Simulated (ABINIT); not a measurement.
## Excitons of CuI (Marshite): kernels and approximations

Aim: follow the lowest exciton of CuI (Marshite) as the mesh is refined.

Main program and level: ABINIT 10.8.3; PBE and many-body steps on it, plane waves.

This is a report of a sequence of runs, with most program output left out.

The database entry behind the starting cell differs from later determinations by our own check (about 0.15 % long (mineral sample)), so it need not match the best structure at ambient conditions.

In doubt: a PseudoDojo file used here is known to give poor structures and forces, which bears on pressures, cells, forces and phonons.

### 1. The structure

Symmetry: F-43m, No. 216, cubic system. The conventional cell has a = 6.063 Å, b = 6.063 Å, c = 6.063 Å, α = 90.00°, β = 90.00°, γ = 90.00°. Cu has 4 I at 2.63 Å nearest. Nearest to I lie 4 Cu at 2.63 Å. Farther neighbours and most contacts between anions are not listed.

The cell and positions come from the Crystallography Open Database and are kept as given unless a step says otherwise. Spin-orbit coupling is left out unless a step names it.

### 2. Empty states on the mesh, 4×4×4 mesh, 147 bands

This step: ABINIT 10.8.3; DFT, PBE, plane waves, norm-conserving pseudopotentials.

The sums over transitions need many empty states on a uniform mesh; this step solves for them.

File run.abi:

```
acell 3*1.0 Angstrom
rprim 
  0.000000000000 3.031500000000 3.031500000000
  3.031500000000 -0.000000000000 3.031500000000
  3.031500000000 3.031500000000 0.000000000000
ntypat 2
znucl 29 53
natom 2
typat 1 2
xred 
  0.250000000000 0.250000000000 0.250000000000
  0.000000000000 0.000000000000 0.000000000000
pp_dirpath "pseudos"
pseudos "Cu.upf, I.upf"
ecut 42
ngkpt 4 4 4
nshiftk 1
shiftk 0 0 0
kptopt 1
chksymbreak 0
irdden 1
istwfk *1
nband 147
prtvol 0
optdriver 6
gwr_task "HDIAGO"
paral_kgb 0
occopt 1
indata_prefix "in"
outdata_prefix "out"
tmpdata_prefix "tmp"
```

The run is started by

```sh
OMP_NUM_THREADS=1 mpirun -n 8 abinit run.abi > log
```

The job ended after 76 s (8 MPI ranks of Arm Neoverse V2, shared host; peak memory 11 GiB).

Numbers from this step:

```
gap                                                           : 1.093 eV
k of the valence top                                          : 0, 0, 0
k of the conduction bottom                                    : 0, 0, 0
least direct gap                                              : 1.093 eV
k points computed                                             : 8
lowest point of the top converged band, above the valence top : 91.1625 eV
```

On this mesh the gap is 1.093 eV.

The density comes from a self-consistent run that is not shown.

### 3. Screening, 4×4×4 mesh, 139 bands, screening to 163.3 eV

The RPA dielectric matrix is built and inverted for each q.

This step: RPA screening on PBE, plane waves, norm-conserving pseudopotentials.

run.abi, as its differences from that of step 2:

```diff
@@ -20,10 +20,11 @@
 chksymbreak 0
-irdden 1
 istwfk *1
-nband 147
-prtvol 0
-optdriver 6
-gwr_task "HDIAGO"
-paral_kgb 0
 occopt 1
+irdwfk 1
+optdriver 3
+nband 139
+ecuteps 6
+inclvkb 2
+awtr 1
+symchi 1
 indata_prefix "in"
```

Elapsed: 21 s, on 8 MPI ranks; peak memory 1.8 GiB; 2.8 min of CPU time.

Numbers from this step:

| Item | Value |
| --- | --- |
| ε∞ with local fields, on this mesh, along the program's q direction | 10.23 |
| the same without local fields | 10.90 |
| plasma frequency | 25.37 eV |
| plane waves in the screening matrix | 259 |

Local fields lower ε∞ by 6 %.

### 4. Self-energy, 4×4×4 mesh, 139 bands, screening to 163.3 eV

The self-energy is evaluated for the states that the input lists, and the levels follow from it, in one-shot runs by the linearised quasiparticle equation.

This step: G0W0 on PBE, plane waves, norm-conserving pseudopotentials.

run.abi, as its differences from that of step 3:

```diff
@@ -23,8 +23,15 @@
 irdwfk 1
-optdriver 3
+optdriver 4
 nband 139
+gwcalctyp 0
+ecutsigx 42
+symsigma 1
+nkptgw 1
+kptgw 
+  0.0000000000 0.0000000000 0.0000000000
+bdgw 
+  11 17
 ecuteps 6
-inclvkb 2
-awtr 1
-symchi 1
+irdscr 1
+ppmodel 1
 indata_prefix "in"
```

Elapsed: 5.4 s, on 8 MPI ranks; peak memory 1.3 GiB.

Numbers from this step:

| Item | Value |
| --- | --- |
| G0W0 gap on the points computed | 1.598 eV |
| starting gap on the mesh | 1.093 eV |
| k of the valence top | 0, 0, 0 |
| k of the conduction bottom | 0, 0, 0 |
| least direct G0W0 gap on the computed points | 1.598 eV |

The gap on the mesh goes from 1.09 eV to 1.60 eV, a correction of +0.51 eV.

The gap opens by 0.505 eV; the next steps shift the empty bands rigidly by 0.505 eV.

### 5. Dielectric constant by perturbation theory

ε∞ sets how strongly the crystal screens. Perturbation theory gives it with local fields and without a sum over empty bands.

This step: DFT, PBE, linear response to an electric field, plane waves, norm-conserving pseudopotentials.

File run.abi:

```
acell 3*1.0 Angstrom
rprim 
  0.000000000000 3.031500000000 3.031500000000
  3.031500000000 -0.000000000000 3.031500000000
  3.031500000000 3.031500000000 0.000000000000
ntypat 2
znucl 29 53
natom 2
typat 1 2
xred 
  0.250000000000 0.250000000000 0.250000000000
  0.000000000000 0.000000000000 0.000000000000
pp_dirpath "pseudos"
pseudos "Cu.upf, I.upf"
ecut 42
ngkpt 6 6 6
nshiftk 1
shiftk 0.5 0.5 0.5
chksymbreak 0
ndtset 3
nband 13
occopt 1
istwfk *1
nstep 60
tolwfr1 1e-18
iscf2 -3
rfelfd2 2
kptopt2 2
getwfk2 1
tolwfr2 1e-18
rfelfd3 3
kptopt3 2
getwfk3 1
getddk3 2
tolvrs3 1e-08
rfdir 1 1 1
nqpt2 1
nqpt3 1
qpt 0 0 0
prtwf3 0
prtden 0
optforces1 0
optstress1 0
kptopt1 1
indata_prefix "in"
outdata_prefix "out"
tmpdata_prefix "tmp"
```

Elapsed: 5.4 min, on 8 MPI ranks; peak memory 1.1 GiB; 44 min of CPU time.

The field response gives a mean ε∞ of 6.60, which the model screening below takes as its input.

### 6. Excitons

Optical absorption needs the electron-hole interaction, solved here in a basis of vertical transitions on the mesh.

This step: Bethe-Salpeter equation on PBE with a scissors shift, plane waves, norm-conserving pseudopotentials.

File run.abi:

```
acell 3*1.0 Angstrom
rprim 
  0.000000000000 3.031500000000 3.031500000000
  3.031500000000 -0.000000000000 3.031500000000
  3.031500000000 3.031500000000 0.000000000000
ntypat 2
znucl 29 53
natom 2
typat 1 2
xred 
  0.250000000000 0.250000000000 0.250000000000
  0.000000000000 0.000000000000 0.000000000000
pp_dirpath "pseudos"
pseudos "Cu.upf, I.upf"
ecut 42
ngkpt 4 4 4
nshiftk 1
shiftk 0 0 0
kptopt 1
chksymbreak 0
istwfk *1
occopt 1
irdwfk 1
optdriver 99
bs_calctype 1
mbpt_sciss 0.505 eV
bs_loband 9
nband 15
bs_exchange_term 1
bs_coulomb_term 11
bs_coupling 0
bs_algorithm 1
bs_freq_mesh 0 5 0.05 eV
zcut 0.1 eV
ecuteps 3
ecutwfn 21
inclvkb 2
irdscr 1
indata_prefix "in"
outdata_prefix "out"
tmpdata_prefix "tmp"
```

Wall time 8 s (8 MPI ranks); peak memory 0.64 GiB.

Numbers from this step:

* direct gap of the transition levels: 1.598 eV
* transitions in the window: 640
* first strong exciton (over a fiftieth of the strongest listed): 1.329 eV
* lowest state: 1.329 eV
* binding of the lowest state below the direct gap: 0.2687 eV
* Coulomb term of one mesh cell: 0.2618 eV

The binding is 1.0 times the screened Coulomb term of one mesh cell (0.26 eV), so it is not shown settled.

The lowest state lies at 1.329 eV, 0.269 eV under the direct gap.

Lines within 3 meV are set at the lowest of them, and the highest group, which the list may cut short, is left out. Exciton lines, with heights relative to the strongest:

```tsv
position (eV)	lines merged	oscillator strength, relative
1.329	3	100
2.690	1	33
2.704	2	61
2.834	3	0.0
2.845	2	0.2
2.860	2	0.0
```

The ε₂ has structure finer than the step of the table below, so its rows give means over 0.2 eV, whole bins alone (the curve runs from 0 to 5 eV). Peaks (eV: height): BSE 1.35: 21.5, 2.70: 21.3, 4.30: 11.6; no electron-hole interaction 1.60: 18.2, 3.10: 17.1, 4.75: 20.2; Kohn-Sham, no shift 1.10: 18.1, 2.60: 17.1, 4.25: 20.3.

Mean over the three Cartesian directions of q; broadening 0.1 eV; transition window only. Limits: finite bands, cutoff and mesh; d shell near the gap, gap tends to lie low; no spin-orbit coupling; exciton not shown settled in the k mesh. ε₂ against photon energy; means over each step:

```tsv
photon energy (eV)	BSE	no electron-hole interaction	Kohn-Sham, no shift
0.2	0.0924	0.0454	0.133
0.4	0.210	0.0987	0.325
0.6	0.401	0.172	0.728
0.8	0.807	0.292	2.11
1.0	2.09	0.532	10.5
1.2	9.87	1.19	9.59
1.4	14.8	4.42	2.05
1.6	3.21	14.1	0.916
1.8	1.30	4.34	0.696
2.0	0.977	1.31	0.799
2.2	1.22	0.779	1.37
2.4	2.66	0.724	4.35
2.6	12.0	0.991	13.7
2.8	12.1	2.15	8.66
3.0	4.08	9.35	3.06
3.2	2.25	12.0	1.34
3.4	1.24	6.07	1.46
3.6	1.82	1.84	1.65
3.8	2.59	1.25	2.72
4.0	6.33	1.66	10.0
4.2	11.1	1.84	18.0
4.4	10.2	4.85	11.4
4.6	7.47	14.8	3.47
4.8	3.56	17.2	2.64
```

### 7. Model screening

run.abi, as its differences from that of step 6:

```diff
@@ -26,6 +26,6 @@
 mbpt_sciss 0.505 eV
-bs_loband 9
-nband 15
+bs_loband 11
+nband 14
 bs_exchange_term 1
-bs_coulomb_term 11
+bs_coulomb_term 21
 bs_coupling 0
@@ -37,3 +37,4 @@
 inclvkb 2
-irdscr 1
+mdf_epsinf 6.6
+irdden 1
 indata_prefix "in"
```

Elapsed: 2.9 s, on 8 MPI ranks; peak memory 0.09 GiB.

Numbers from this step:

```yaml
direct_gap_of_the_transition_levels: 1.598 eV
transitions_in_the_window: 192
first_strong_exciton_over_a_fiftieth_of_the_strongest_listed: 1.197 eV
lowest_state: 1.197 eV
binding_of_the_lowest_state_below_the_direct_gap: 0.4010 eV
coulomb_term_of_one_mesh_cell: 0.4058 eV
```

The binding is 0.99 times the screened Coulomb term of one mesh cell (0.41 eV), so it is not shown settled.

The lowest state lies at 1.197 eV, 0.401 eV under the direct gap.

The ε₂ has structure finer than the step of the table below, so its rows give means over 0.2 eV, whole bins alone (the curve runs from 0 to 5 eV). Peaks (eV: height): BSE 1.20: 20.9, 2.60: 20.3, 4.10: 11.8; no electron-hole interaction 1.60: 18.2, 3.10: 17.1, 4.80: 15.1; Kohn-Sham, no shift 1.10: 18.1, 2.60: 17.1, 4.25: 15.2.

Mean over the three Cartesian directions of q; broadening 0.1 eV; transition window only. Limits: finite bands, cutoff and mesh; d shell near the gap, gap tends to lie low; no spin-orbit coupling; exciton not shown settled in the k mesh. Table of ε₂ by photon energy; means over each step:

```tsv
photon energy (eV)	BSE	no electron-hole interaction	Kohn-Sham, no shift
0.2	0.116	0.0445	0.131
0.4	0.273	0.0968	0.322
0.6	0.564	0.169	0.724
0.8	1.33	0.288	2.11
1.0	5.10	0.527	10.5
1.2	16.2	1.18	9.58
1.4	4.94	4.41	2.04
1.6	1.49	14.1	0.903
1.8	0.906	4.32	0.680
2.0	0.913	1.30	0.779
2.2	1.49	0.763	1.35
2.4	4.68	0.705	4.32
2.6	16.0	0.969	13.7
2.8	6.63	2.13	8.62
3.0	3.39	9.32	3.00
3.2	1.30	12.0	1.26
3.4	1.16	6.02	1.34
3.6	1.79	1.77	1.46
3.8	2.27	1.16	2.32
4.0	7.81	1.51	8.93
4.2	9.90	1.58	14.2
4.4	6.67	4.23	8.26
4.6	3.14	12.7	2.25
4.8	1.80	13.0	1.47
```

### 8. Empty states on the mesh, 6×6×6 mesh, 25 bands

This step: DFT, PBE, plane waves, norm-conserving pseudopotentials.

File run.abi:

```
acell 3*1.0 Angstrom
rprim 
  0.000000000000 3.031500000000 3.031500000000
  3.031500000000 -0.000000000000 3.031500000000
  3.031500000000 3.031500000000 0.000000000000
ntypat 2
znucl 29 53
natom 2
typat 1 2
xred 
  0.250000000000 0.250000000000 0.250000000000
  0.000000000000 0.000000000000 0.000000000000
pp_dirpath "pseudos"
pseudos "Cu.upf, I.upf"
ecut 42
ngkpt 6 6 6
nshiftk 1
shiftk 0 0 0
kptopt 1
chksymbreak 0
iscf -2
irdden 1
istwfk *1
nband 25
nbdbuf 4
tolwfr 1e-09
nstep 60
prtvol 0
indata_prefix "in"
outdata_prefix "out"
tmpdata_prefix "tmp"
```

It took 5.4 s on 8 MPI ranks; peak memory 0.55 GiB; 42 s of CPU time.

This step gave:

- gap: 1.093 eV
- k of the valence top: 0, 0, 0
- k of the conduction bottom: 0, 0, 0
- least direct gap: 1.093 eV
- k points computed: 16
- lowest point of the top converged band, above the valence top: 10.70 eV

On this mesh the gap is 1.093 eV.

### 9. k mesh (6×6×6)

This step: Bethe-Salpeter equation on PBE with a scissors shift, plane waves, norm-conserving pseudopotentials.

run.abi, as its differences from that of step 8:

```diff
@@ -20,10 +20,21 @@
 chksymbreak 0
-iscf -2
+istwfk *1
+occopt 1
+irdwfk 1
+optdriver 99
+bs_calctype 1
+mbpt_sciss 0.505 eV
+bs_loband 11
+nband 14
+bs_exchange_term 1
+bs_coulomb_term 21
+bs_coupling 0
+bs_algorithm 1
+bs_freq_mesh 0 5 0.05 eV
+zcut 0.1 eV
+ecuteps 3
+ecutwfn 21
+inclvkb 2
+mdf_epsinf 6.6
 irdden 1
-istwfk *1
-nband 25
-nbdbuf 4
-tolwfr 1e-09
-nstep 60
-prtvol 0
 indata_prefix "in"
```

Run time: 8.8 s. Hardware: 8 MPI ranks; peak memory 0.76 GiB; 70 s of CPU time.

This step gave:

* direct gap of the transition levels: 1.598 eV
* transitions in the window: 648
* first strong exciton (over a fiftieth of the strongest listed): 1.322 eV
* lowest state: 1.322 eV
* binding of the lowest state below the direct gap: 0.2760 eV
* Coulomb term of one mesh cell: 0.2706 eV

The binding is 1.0 times the screened Coulomb term of one mesh cell (0.27 eV), so it is not shown settled.

The lowest state lies at 1.322 eV, 0.276 eV under the direct gap.

Mean over the three Cartesian directions of q; broadening 0.1 eV; transition window only. Limits: finite bands, cutoff and mesh; d shell near the gap, gap tends to lie low; no spin-orbit coupling; exciton not shown settled in the k mesh. Table of ε₂ by photon energy; read off at these points:

```tsv
photon energy (eV)	BSE	no electron-hole interaction	Kohn-Sham, no shift
0.00	0	0	0
0.15	0.0244	0.0126	0.0328
0.25	0.0422	0.0215	0.0578
0.40	0.0739	0.0365	0.107
0.55	0.118	0.0549	0.187
0.70	0.186	0.0794	0.351
0.80	0.262	0.102	0.594
0.95	0.484	0.152	1.81
1.10	1.16	0.244	5.40
1.20	2.68	0.362	2.59
1.30	6.27	0.594	1.12
1.35	6.12	0.805	0.827
1.50	1.70	2.81	0.478
1.60	0.927	5.44	0.424
1.75	0.605	1.73	0.475
1.90	0.616	0.675	0.741
2.05	0.913	0.452	1.78
2.15	1.50	0.432	4.32
2.30	4.99	0.531	3.80
2.40	8.28	0.733	1.91
2.45	6.12	0.919	1.63
2.55	2.78	1.72	1.80
2.70	2.03	5.86	4.83
2.85	4.80	2.65	4.49
2.95	7.02	1.65	2.69
3.10	3.35	2.23	3.33
3.25	2.82	5.95	3.04
3.40	3.27	3.44	1.53
3.50	2.19	2.59	1.64
3.65	1.82	3.85	3.65
3.80	3.98	2.26	7.75
3.90	6.29	1.55	8.88
3.95	6.47	1.51	7.50
4.05	5.83	1.92	5.03
4.20	4.32	5.22	5.07
4.30	4.37	7.72	6.83
4.45	4.17	7.69	2.97
4.60	3.32	4.87	1.69
4.75	1.47	5.99	2.49
4.85	1.35	6.02	1.74
5.00	1.69	2.25	1.87
```

The window of bands is narrower than in the first exciton run, so this row is not like for like with it.

### 10. Empty states on the mesh, 8×8×8 mesh, 25 bands

This step: DFT, PBE, plane waves, norm-conserving pseudopotentials.

File run.abi:

```
acell 3*1.0 Angstrom
rprim 
  0.000000000000 3.031500000000 3.031500000000
  3.031500000000 -0.000000000000 3.031500000000
  3.031500000000 3.031500000000 0.000000000000
ntypat 2
znucl 29 53
natom 2
typat 1 2
xred 
  0.250000000000 0.250000000000 0.250000000000
  0.000000000000 0.000000000000 0.000000000000
pp_dirpath "pseudos"
pseudos "Cu.upf, I.upf"
ecut 42
ngkpt 8 8 8
nshiftk 1
shiftk 0 0 0
kptopt 1
chksymbreak 0
iscf -2
irdden 1
istwfk *1
nband 25
nbdbuf 4
tolwfr 1e-09
nstep 60
prtvol 0
indata_prefix "in"
outdata_prefix "out"
tmpdata_prefix "tmp"
```

Elapsed: 8.7 s, on 8 MPI ranks; peak memory 0.58 GiB.

This step gave:

```yaml
gap: 1.093 eV
k_of_the_valence_top: 0, 0, 0
k_of_the_conduction_bottom: 0, 0, 0
least_direct_gap: 1.093 eV
k_points_computed: 29
lowest_point_of_the_top_converged_band_above_the_valence_top: 10.57 eV
```

On this mesh the gap is 1.093 eV.

### 11. k mesh (8×8×8)

This step: Bethe-Salpeter equation on PBE with a scissors shift, plane waves, norm-conserving pseudopotentials.

run.abi, as its differences from that of step 10:

```diff
@@ -20,10 +20,21 @@
 chksymbreak 0
-iscf -2
+istwfk *1
+occopt 1
+irdwfk 1
+optdriver 99
+bs_calctype 1
+mbpt_sciss 0.505 eV
+bs_loband 11
+nband 14
+bs_exchange_term 1
+bs_coulomb_term 21
+bs_coupling 0
+bs_algorithm 1
+bs_freq_mesh 0 5 0.05 eV
+zcut 0.1 eV
+ecuteps 3
+ecutwfn 21
+inclvkb 2
+mdf_epsinf 6.6
 irdden 1
-istwfk *1
-nband 25
-nbdbuf 4
-tolwfr 1e-09
-nstep 60
-prtvol 0
 indata_prefix "in"
```

Elapsed: 45 s, on 8 MPI ranks; peak memory 1.1 GiB; 5.9 min of CPU time.

This step gave:

| Item | Value |
| --- | --- |
| direct gap of the transition levels | 1.598 eV |
| transitions in the window | 1536 |
| first strong exciton (over a fiftieth of the strongest listed) | 1.389 eV |
| lowest state | 1.389 eV |
| binding of the lowest state below the direct gap | 0.2089 eV |
| Coulomb term of one mesh cell | 0.2029 eV |

The binding is 1.0 times the screened Coulomb term of one mesh cell (0.20 eV), so it is not shown settled.

The lowest state lies at 1.389 eV, 0.209 eV under the direct gap.

Mean over the three Cartesian directions of q; broadening 0.1 eV; transition window only. Limits: finite bands, cutoff and mesh; d shell near the gap, gap tends to lie low; no spin-orbit coupling; exciton not shown settled in the k mesh. ε₂ against photon energy; read off at these points:

```tsv
photon energy (eV)	BSE	no electron-hole interaction	Kohn-Sham, no shift
0.00	0	0	0
0.15	0.0139	0.0079	0.0183
0.25	0.0238	0.0134	0.0319
0.40	0.0408	0.0225	0.0576
0.55	0.0623	0.0333	0.097
0.70	0.093	0.047	0.173
0.80	0.123	0.0589	0.281
0.95	0.201	0.0843	0.806
1.10	0.388	0.129	2.34
1.20	0.733	0.182	1.16
1.35	2.67	0.378	0.458
1.50	1.49	1.23	0.389
1.60	0.767	2.36	0.485
1.75	0.582	0.813	1.10
1.90	0.873	0.414	3.26
2.05	2.51	0.423	1.26
2.15	4.87	0.587	0.846
2.30	1.86	1.62	1.06
2.45	1.24	2.81	2.16
2.55	1.69	1.31	3.72
2.70	3.67	0.826	3.64
2.85	6.62	1.34	2.90
2.95	4.49	2.13	1.82
3.10	3.51	4.57	2.31
3.25	2.23	3.64	4.64
3.40	3.81	2.25	4.42
3.45	4.44	1.85	4.69
3.50	4.09	1.76	4.85
3.65	3.69	3.01	3.38
3.70	4.13	4.11	2.71
3.80	3.59	4.48	2.20
3.90	2.57	4.39	2.41
4.05	1.96	5.04	4.19
4.20	3.14	2.76	7.38
4.30	4.98	2.22	9.10
4.45	6.38	2.86	4.33
4.50	6.54	3.43	3.36
4.60	4.43	4.88	2.71
4.75	2.31	9.02	2.63
4.85	1.87	7.59	3.17
5.00	1.98	3.44	1.98
```

The window of bands is narrower than in the first exciton run, so this row is not like for like with it.

### 12. Empty states on the mesh, 10×10×10 mesh, 25 bands

This step: DFT, PBE, plane waves, norm-conserving pseudopotentials.

File run.abi:

```
acell 3*1.0 Angstrom
rprim 
  0.000000000000 3.031500000000 3.031500000000
  3.031500000000 -0.000000000000 3.031500000000
  3.031500000000 3.031500000000 0.000000000000
ntypat 2
znucl 29 53
natom 2
typat 1 2
xred 
  0.250000000000 0.250000000000 0.250000000000
  0.000000000000 0.000000000000 0.000000000000
pp_dirpath "pseudos"
pseudos "Cu.upf, I.upf"
ecut 42
ngkpt 10 10 10
nshiftk 1
shiftk 0 0 0
kptopt 1
chksymbreak 0
iscf -2
irdden 1
istwfk *1
nband 25
nbdbuf 4
tolwfr 1e-09
nstep 60
prtvol 0
indata_prefix "in"
outdata_prefix "out"
tmpdata_prefix "tmp"
```

The job ended after 12 s (8 MPI ranks; peak memory 0.61 GiB).

This step gave:

* gap: 1.093 eV
* k of the valence top: 0, 0, 0
* k of the conduction bottom: 0, 0, 0
* least direct gap: 1.093 eV
* k points computed: 47
* lowest point of the top converged band, above the valence top: 10.65 eV

On this mesh the gap is 1.093 eV.

(Continued in part 2 of 2.)

[Paths, hosts, dates, memory and timing lines, banners, echoed tables and standing remarks are left out of the program output.]

[Logs are printed without paths, hosts, clocks, repeated set-up lines and the standing remarks that a program may print on its own settings, such as how far it seeks lower states.]

[Runs of the session that timed out or met a known fault of the program may be left out.]

[Hosts, paths, dates, database ids (printed as entryN), source tags and the programs' standing remarks are cut or masked in the printed files.]

[G0W0 gaps are taken among the corrected bands and points alone; a level outside them can change the order at an edge.]

[Where the unnamed code stands beside ABINIT at settings called matched, ABINIT's density can come from a denser mesh and the files from another edition; pairs whose starting gaps differed by over 0.03 eV were left out, so agreement reads better than it is.]
